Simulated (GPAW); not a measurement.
Two runs on ZnGeP2 (I-42d).

The database entry behind the starting cell differs from later determinations by our own check (c about 0.5 % long), so it need not match the best structure at ambient conditions.

```xyz
8
Lattice="-2.7300 2.7300 5.3800 2.7300 -2.7300 5.3800 2.7300 2.7300 -5.3800" Properties=species:S:1:pos:R:3 pbc="T T T"
Zn    0.0000    0.0000    0.0000
Zn    0.0000    2.7300    2.6900
Ge    0.0000    0.0000    5.3800
Ge    2.7300    0.0000    2.6900
P     1.4414    1.3650    1.3450
P     1.3650    4.0186   -1.3450
P     1.2886    1.3650    6.7250
P     1.3650   -1.2886    4.0350
```

The cell and positions come from the Crystallography Open Database and are kept as given unless a step says otherwise.

The first (GPAW, G0W0 on PBE, PAW, 4×4×4 mesh, 169 bands, screening to 60 eV, Godby-Needs plasmon pole) moved the gap on the mesh from 1.40 eV to 1.86 eV.

Question: What gap does the second give (GPAW, G0W0 on PBE, PAW, 4×4×4 mesh, 169 bands, screening to 60 eV, full frequency, Hilbert transform)?

1.88 eV, that is +0.02 eV from the first. These two treatments agree here; that need not hold for other pole counts or grids.

These stock PAW sets were not made for GW; the filled d or f shell of Ge lies in the frozen core, which bears on start and correction.

In the G0W0 run levels were corrected at 2 k points alone, so a gap called «on the mesh» is the least over those, and an edge elsewhere would be missed.

Measured cost of this study's runs, whether or not they are used above (GPAW, PBE, ZnGeP2, 8 atoms, cutoff 600 eV), all on 4 MPI ranks of Intel Xeon Platinum 8375C at 2.90GHz (Ice Lake), shared host:

| run | k-mesh | bands | screening cutoff | frequencies | wall time |
| --- | --- | --- | --- | --- | --- |
| SCF | 6×6×6 | – | – | – | 4.5 min |
| states at fixed density | 4×4×4 | 374 | – | – | 7.5 min |
| G0W0 | 4×4×4 | 169 | 60 eV | plasmon pole | 11 min |
| G0W0 | 4×4×4 | 169 | 60 eV | full frequency | 15 min |

Each time is that of one step. Some steps read the files of earlier runs, which need not all be listed here.

[Paths, hosts, dates, memory and timing lines, banners, echoed tables and standing remarks are left out of the program output.]

[Logs are printed without paths, hosts, clocks, repeated set-up lines and the standing remarks that a program may print on its own settings, such as how far it seeks lower states.]

[Runs of the session that timed out or met a known fault of the program may be left out.]

[Hosts, paths, dates, database ids (printed as entryN), source tags and the programs' standing remarks are cut or masked in the printed files.]
